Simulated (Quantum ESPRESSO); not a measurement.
**Monolayer T-MgBr2: surface electronic structure**

Wanted: the bands by layer, the work function or ionisation potential, and valence spectra of monolayer T-MgBr2.

Main program and level: Quantum ESPRESSO 7.5; DFT, PBEsol, plane waves, ultrasoft GBRV pseudopotentials, scalar-relativistic.

The database entry behind the starting cell has ideal inner coordinates that were not refined, so it need not match the best structure at ambient conditions.

### 1. Starting point

Symmetry: P-3m1, No. 164, trigonal system. Conventional cell: a = 3.810 Å, b = 3.810 Å, c = 6.260 Å, α = 90.00°, β = 90.00°, γ = 120.00°. Br has 3 Mg at 2.70 Å nearest. Nearest to Mg lie 6 Br at 2.70 Å. Farther neighbours and most contacts between anions are not listed.

### 2. The crystal that the slab is cut from

The crystal itself, as given and without relaxation, is the reference for what the surface changes.

File scf.in:

```
&control
  calculation = 'scf'
  prefix = 'pes'
  outdir = './tmp'
  pseudo_dir = './pp'
  tprnfor = .true.
  tstress = .true.
/
&system
  ibrav = 0
  nat = 3
  ntyp = 2
  ecutwfc = 40.0
  ecutrho = 200.0
  occupations = 'smearing'
  nbnd = 16
  smearing = 'fd'
  degauss = 0.00147
/
&electrons
  conv_thr = 3e-09
  mixing_beta = 0.5
  electron_maxstep = 120
/
ATOMIC_SPECIES
Br 79.9040 br_pbesol_v1.4.uspp.F.UPF
Mg 24.3050 mg_pbesol_v1.4.uspp.F.UPF
CELL_PARAMETERS angstrom
 3.810000000 0.000000000 0.000000000
 -1.905000000 3.299556788 0.000000000
 0.000000000 0.000000000 6.260000000
ATOMIC_POSITIONS crystal
Br 0.666666667 0.333333333 0.750000000
Br 0.333333333 0.666666667 0.250000000
Mg 0.000000000 0.000000000 0.000000000
K_POINTS automatic
6 6 4 0 0 0
```

The run is started by

```
$ OMP_NUM_THREADS=1 mpirun -n 8 pw.x -nk 8 -in scf.in > scf.out
```

The program printed:

```text
Program PWSCF v.7.5 starts

     This program is part of the open-source Quantum ESPRESSO suite
     for quantum simulation of materials; please cite
         "P. Giannozzi et al., J. Phys.:Condens. Matter 21 395502 (2009);
         "P. Giannozzi et al., J. Phys.:Condens. Matter 29 465901 (2017);
         "P. Giannozzi et al., J. Chem. Phys. 152 154105 (2020);
          URL
     in publications or presentations arising from this work. More details at

     Parallel version (MPI & OpenMP), running on       8 processor cores
     Number of MPI processes:                 8
     Threads/MPI process:                     1

     MPI processes distributed on     1 nodes
     507442 MiB available memory on the printing compute node when the environment starts

     Current dimensions of program PWSCF are:
     Max number of different atomic species (ntypx) = 10
     Max number of k-points (npk) =  40000
     Max angular momentum in pseudopotentials (lmaxx) =  4
     Message from routine setup:
     using ibrav=0 with symmetry is DISCOURAGED, use correct ibrav instead

     K-points division:     npool     =       8
     Subspace diagonalization in iterative solution of the eigenvalue problem:
     a serial algorithm will be used

     G-vector sticks info
     --------------------
     sticks:   dense  smooth     PW     G-vecs:    dense   smooth      PW
     Sum         721     583    163                25337    18209    3009

     Using Slab Decomposition

     bravais-lattice index     =            0
     lattice parameter (alat)  =       7.1999  a.u.
     unit-cell volume          =     531.0697 (a.u.)^3
     number of atoms/cell      =            3
     number of atomic types    =            2
     number of electrons       =        24.00
     number of Kohn-Sham states=           16
     kinetic-energy cutoff     =      40.0000  Ry
     charge density cutoff     =     200.0000  Ry
     scf convergence threshold =      3.0E-09
     mixing beta               =       0.5000
     number of iterations used =            8  plain     mixing
     Exchange-correlation= SLA  PW   PSX  PSC
                           (   1   4  10   8   0   0   0)

     celldm(1)=   7.199857  celldm(2)=   0.000000  celldm(3)=   0.000000
     celldm(4)=   0.000000  celldm(5)=   0.000000  celldm(6)=   0.000000

     crystal axes: (cart. coord. in units of alat)
               a(1) = (   1.000000   0.000000   0.000000 )
               a(2) = (  -0.500000   0.866025   0.000000 )
               a(3) = (   0.000000   0.000000   1.643045 )

     reciprocal axes: (cart. coord. in units 2 pi/alat)
               b(1) = (  1.000000  0.577350 -0.000000 )
               b(2) = (  0.000000  1.154701  0.000000 )
               b(3) = (  0.000000 -0.000000  0.608626 )

     PseudoPot. # 1 for Br read from file:
     ./pp/br_pbesol_v1.4.uspp.F.UPF
     Pseudo is Ultrasoft + core correction, Zval =  7.0
     Generated by new atomic code, or converted to UPF format
     Using radial grid of  879 points,  6 beta functions with:
                l(1) =   0
                l(2) =   0
                l(3) =   1
                l(4) =   1
                l(5) =   2
                l(6) =   2
     Q(r) pseudized with  8 coefficients,  rinner =    1.200   1.200   1.200
                                                       1.200   1.200

     PseudoPot. # 2 for Mg read from file:
     ./pp/mg_pbesol_v1.4.uspp.F.UPF
     Pseudo is Ultrasoft, Zval = 10.0
     Generated by new atomic code, or converted to UPF format
     Using radial grid of  821 points,  7 beta functions with:
                l(1) =   0
                l(2) =   0
                l(3) =   0
                l(4) =   1
                l(5) =   1
                l(6) =   2
                l(7) =   2
     Q(r) pseudized with  8 coefficients,  rinner =    1.200   1.200   1.200
                                                       1.200   1.200

     atomic species   valence    mass     pseudopotential
     Br                7.00    79.90400     Br( 1.00)
     Mg               10.00    24.30500     Mg( 1.00)

     12 Sym. Ops., with inversion, found

   Cartesian axes

     site n.     atom                  positions (alat units)
         1        Br     tau(   1) = (   0.5000000   0.2886751   1.2322835  )
         2        Br     tau(   2) = (  -0.0000000   0.5773503   0.4107612  )
         3        Mg     tau(   3) = (   0.0000000   0.0000000   0.0000000  )

     number of k points=    24  Fermi-Dirac smearing, width (Ry)=  0.0015
                       cart. coord. in units 2pi/alat
        k(    1) = (   0.0000000   0.0000000   0.0000000), wk =   0.0138889
        k(    2) = (   0.0000000   0.0000000   0.1521565), wk =   0.0277778
        k(    3) = (   0.0000000   0.0000000  -0.3043131), wk =   0.0138889
        k(    4) = (   0.0000000   0.1924501   0.0000000), wk =   0.0833333
        k(    5) = (   0.0000000   0.1924501   0.1521565), wk =   0.0833333
        k(    6) = (   0.0000000   0.1924501  -0.3043131), wk =   0.0833333
        k(    7) = (   0.0000000   0.3849002   0.0000000), wk =   0.0833333
        k(    8) = (   0.0000000   0.3849002   0.1521565), wk =   0.0833333
        k(    9) = (   0.0000000   0.3849002  -0.3043131), wk =   0.0833333
        k(   10) = (   0.0000000  -0.5773503   0.0000000), wk =   0.0416667
        k(   11) = (   0.0000000  -0.5773503   0.1521565), wk =   0.0833333
        k(   12) = (   0.0000000  -0.5773503  -0.3043131), wk =   0.0416667
        k(   13) = (   0.1666667   0.2886751   0.0000000), wk =   0.0833333
        k(   14) = (   0.1666667   0.2886751   0.1521565), wk =   0.1666667
        k(   15) = (   0.1666667   0.2886751  -0.3043131), wk =   0.0833333
        k(   16) = (   0.1666667   0.4811252   0.0000000), wk =   0.1666667
        k(   17) = (   0.1666667   0.4811252   0.1521565), wk =   0.1666667
        k(   18) = (   0.1666667   0.4811252  -0.3043131), wk =   0.1666667
        k(   19) = (   0.3333333   0.5773503   0.0000000), wk =   0.0277778
        k(   20) = (   0.3333333   0.5773503   0.1521565), wk =   0.0555556
        k(   21) = (   0.3333333   0.5773503  -0.3043131), wk =   0.0277778
        k(   22) = (   0.0000000   0.1924501  -0.1521565), wk =   0.0833333
        k(   23) = (   0.0000000   0.3849002  -0.1521565), wk =   0.0833333
        k(   24) = (  -0.1666667   0.4811252  -0.1521565), wk =   0.1666667

     Dense  grid:    25337 G-vectors     FFT dimensions: (  36,  36,  54)

     Smooth grid:    18209 G-vectors     FFT dimensions: (  30,  30,  48)

     Estimated max dynamical RAM per process >      34.01 MB

[...]
total cpu time spent up to now is        1.1 secs

     total energy              =    -206.46891666 Ry
     estimated scf accuracy    <       0.00734396 Ry

     iteration #  3     ecut=    40.00 Ry     beta= 0.50
     Davidson diagonalization with overlap
     ethr =  3.06E-05,  avg # of iterations =  9.2

     total cpu time spent up to now is        1.3 secs

     total energy              =    -206.47068857 Ry
     estimated scf accuracy    <       0.00100818 Ry

     iteration #  4     ecut=    40.00 Ry     beta= 0.50
     Davidson diagonalization with overlap
     ethr =  4.20E-06,  avg # of iterations =  9.9

     total cpu time spent up to now is        1.6 secs

     total energy              =    -206.47093390 Ry
     estimated scf accuracy    <       0.00016755 Ry

     iteration #  5     ecut=    40.00 Ry     beta= 0.50
     Davidson diagonalization with overlap
     ethr =  6.98E-07,  avg # of iterations =  4.2

     total cpu time spent up to now is        1.9 secs

     total energy              =    -206.47097471 Ry
     estimated scf accuracy    <       0.00001306 Ry

     iteration #  6     ecut=    40.00 Ry     beta= 0.50
     Davidson diagonalization with overlap
     ethr =  5.44E-08,  avg # of iterations =  5.7

     total cpu time spent up to now is        2.1 secs

     total energy              =    -206.47098502 Ry
     estimated scf accuracy    <       0.00000757 Ry

     iteration #  7     ecut=    40.00 Ry     beta= 0.50
     Davidson diagonalization with overlap
     ethr =  3.15E-08,  avg # of iterations =  2.0

     total cpu time spent up to now is        2.3 secs

     total energy              =    -206.47098589 Ry
     estimated scf accuracy    <       0.00000071 Ry

     iteration #  8     ecut=    40.00 Ry     beta= 0.50
     Davidson diagonalization with overlap
     ethr =  2.95E-09,  avg # of iterations =  5.4

     total cpu time spent up to now is        2.6 secs

     total energy              =    -206.47098664 Ry
     estimated scf accuracy    <       0.00000008 Ry

     iteration #  9     ecut=    40.00 Ry     beta= 0.50
     Davidson diagonalization with overlap
     ethr =  3.25E-10,  avg # of iterations =  5.1

     total cpu time spent up to now is        2.9 secs

     total energy              =    -206.47098670 Ry
     estimated scf accuracy    <          5.4E-09 Ry

     iteration # 10     ecut=    40.00 Ry     beta= 0.50
     Davidson diagonalization with overlap
     ethr =  2.26E-11,  avg # of iterations =  7.4

     total cpu time spent up to now is        3.2 secs

     End of self-consistent calculation

          k = 0.0000 0.0000 0.0000 (  2273 PWs)   bands (ev):

   -71.3445 -38.2995 -38.2995 -38.2964 -11.1350 -10.4888  -0.8479   2.2678
     2.2678   2.6588   2.6588   2.7108   6.8288   8.5762  11.6674  11.6674

          k = 0.0000 0.0000 0.1522 (  2274 PWs)   bands (ev):

   -71.3445 -38.2995 -38.2995 -38.2964 -11.0644 -10.5778  -0.5166   2.0304
     2.3129   2.3129   2.6111   2.6111   7.4751   8.6101  11.5532  11.5535

          k = 0.0000 0.0000-0.3043 (  2256 PWs)   bands (ev):

   -71.3445 -38.2995 -38.2995 -38.2964 -10.9508 -10.7096   0.0398   1.2021
     2.3818   2.3818   2.5396   2.5396   8.1894   8.5436  11.4655  12.0432

          k = 0.0000 0.1925 0.0000 (  2251 PWs)   bands (ev):

   -71.3445 -38.3003 -38.2997 -38.2963 -11.0023 -10.4262  -0.6295   1.3614
     1.7973   2.0117   2.5821   2.6046   7.8730   9.4638  10.5564  11.7153

          k = 0.0000 0.1925 0.1522 (  2285 PWs)   bands (ev):

   -71.3445 -38.3003 -38.2997 -38.2963 -10.9383 -10.5044  -0.3936   1.4782
     1.5373   2.0739   2.3500   2.5076   8.1613   9.5787  10.7562  11.5120

          k = 0.0000 0.1925-0.3043 (  2284 PWs)   bands (ev):

   -71.3445 -38.3003 -38.2997 -38.2963 -10.8339 -10.6230  -0.0051   0.9820
     1.8641   1.9859   2.1680   2.4028   8.6216   9.4900  10.7676  11.3740

          k = 0.0000 0.3849 0.0000 (  2274 PWs)   bands (ev):

   -71.3444 -38.3018 -38.3001 -38.2960 -10.6936 -10.3184  -0.3450   0.1899
     0.7608   1.6148   2.2272   2.3747   8.4537   9.1972   9.9767  11.8057

          k = 0.0000 0.3849 0.1522 (  2269 PWs)   bands (ev):

   -71.3444 -38.3018 -38.3001 -38.2960 -10.6507 -10.3657  -0.5315   0.3266
     0.9522   1.6931   2.1531   2.2717   8.0342   9.4622  10.4572  11.7312

          k = 0.0000 0.3849-0.3043 (  2270 PWs)   bands (ev):

[...]
k = 0.0000-0.5774 0.0000 (  2288 PWs)   bands (ev):

[...]
k = 0.0000-0.5774 0.1522 (  2256 PWs)   bands (ev):

[...]
k = 0.0000-0.5774-0.3043 (  2272 PWs)   bands (ev):

[...]
k = 0.1667 0.2887 0.0000 (  2275 PWs)   bands (ev):

[...]
k = 0.1667 0.2887 0.1522 (  2257 PWs)   bands (ev):

[...]
k = 0.1667 0.2887-0.3043 (  2276 PWs)   bands (ev):

[...]
k = 0.1667 0.4811 0.0000 (  2269 PWs)   bands (ev):

[...]
k = 0.1667 0.4811 0.1522 (  2273 PWs)   bands (ev):

[...]
k = 0.1667 0.4811-0.3043 (  2266 PWs)   bands (ev):

[...]
k = 0.3333 0.5774 0.0000 (  2277 PWs)   bands (ev):

[...]
k = 0.3333 0.5774 0.1522 (  2271 PWs)   bands (ev):

[...]
k = 0.3333 0.5774-0.3043 (  2268 PWs)   bands (ev):

   -71.3444 -38.3017 -38.3017 -38.2958 -10.3359 -10.3359  -0.1549  -0.0206
    -0.0206   0.5563   2.1714   2.1714   9.1541   9.7506   9.7507  12.0359

          k = 0.0000 0.1925-0.1522 (  2285 PWs)   bands (ev):

   -71.3445 -38.3003 -38.2997 -38.2963 -10.9375 -10.5053  -0.3678   1.2467
     1.7296   2.0727   2.3669   2.5103   8.2860   9.4416  10.6039  11.3570

          k = 0.0000 0.3849-0.1522 (  2269 PWs)   bands (ev):

   -71.3444 -38.3018 -38.3001 -38.2960 -10.6464 -10.3707  -0.2517  -0.1000
     1.0574   1.6926   2.2020   2.2732   8.5395   8.8902  10.2058  11.1230

          k =-0.1667 0.4811-0.1522 (  2273 PWs)   bands (ev):

   -71.3444 -38.3022 -38.3007 -38.2959 -10.4709 -10.3194  -0.4874  -0.1459
     0.9517   1.1787   1.7322   2.1338   8.5655   9.5700  10.4105  11.4011

     the Fermi energy is     4.3881 ev

!    total energy              =    -206.47098671 Ry
     estimated scf accuracy    <          8.0E-10 Ry
     smearing contrib. (-TS)   =       0.00000000 Ry
     internal energy E=F+TS    =    -206.47098671 Ry

     The total energy is F=E-TS. E is the sum of the following terms:
     one-electron contribution =    -128.61686036 Ry
     hartree contribution      =      68.15154021 Ry
     xc contribution           =     -56.04536391 Ry
     ewald contribution        =     -89.96030264 Ry

     convergence has been achieved in  10 iterations

     Forces acting on atoms (cartesian axes, Ry/au):

     atom    1 type  1   force =    -0.00000000    0.00000000    0.01559212
     atom    2 type  1   force =     0.00000000    0.00000000   -0.01559212
     atom    3 type  2   force =     0.00000000    0.00000000    0.00000000

     Total force =     0.022051     Total SCF correction =     0.000064

     Computing stress (Cartesian axis) and pressure

          total   stress  (Ry/bohr**3)                   (kbar)     P=       -9.47
  -0.00004353   0.00000000   0.00000000           -6.40        0.00        0.00
   0.00000000  -0.00004353   0.00000000            0.00       -6.40        0.00
   0.00000000   0.00000000  -0.00010614            0.00        0.00      -15.61

     XML data file, charge density, pseudopotentials, collected wavefunctions

     Called by init_run:

     Called by electrons:

     Called by c_bands:

     Called by *egterg:

     Called by h_psi:
                                        0.00s GPU  (     240 calls)

     General routines

     Parallel routines

=------------------------------------------------------------------------------=
   JOB DONE.
=------------------------------------------------------------------------------=
```

Run time: 4.1 s. Hardware: 8 MPI ranks of Arm Neoverse V2, shared host.

This step gave:

```
free energy       : -2809.1809 eV
Fermi energy      : 4.388 eV
pressure          : -0.9470 GPa
gap on the k-mesh : 4.118 eV
```

At this level the gap is 4.12 eV on the k-mesh of the self-consistent run, which can miss the band edges.

[end of part 1 of 7]

[Logs are printed without paths, hosts, clocks, repeated set-up lines and the standing remarks that a program may print on its own settings, such as how far it seeks lower states.]

[Hosts, paths, dates, database ids (printed as entryN), source tags and the programs' standing remarks are cut or masked in the printed files.]

[Maps of the electrostatic potential energy from the unnamed code leave out the sawtooth potential of an applied field or a dipole correction, so their vacuum need not be flat; work functions include it.]
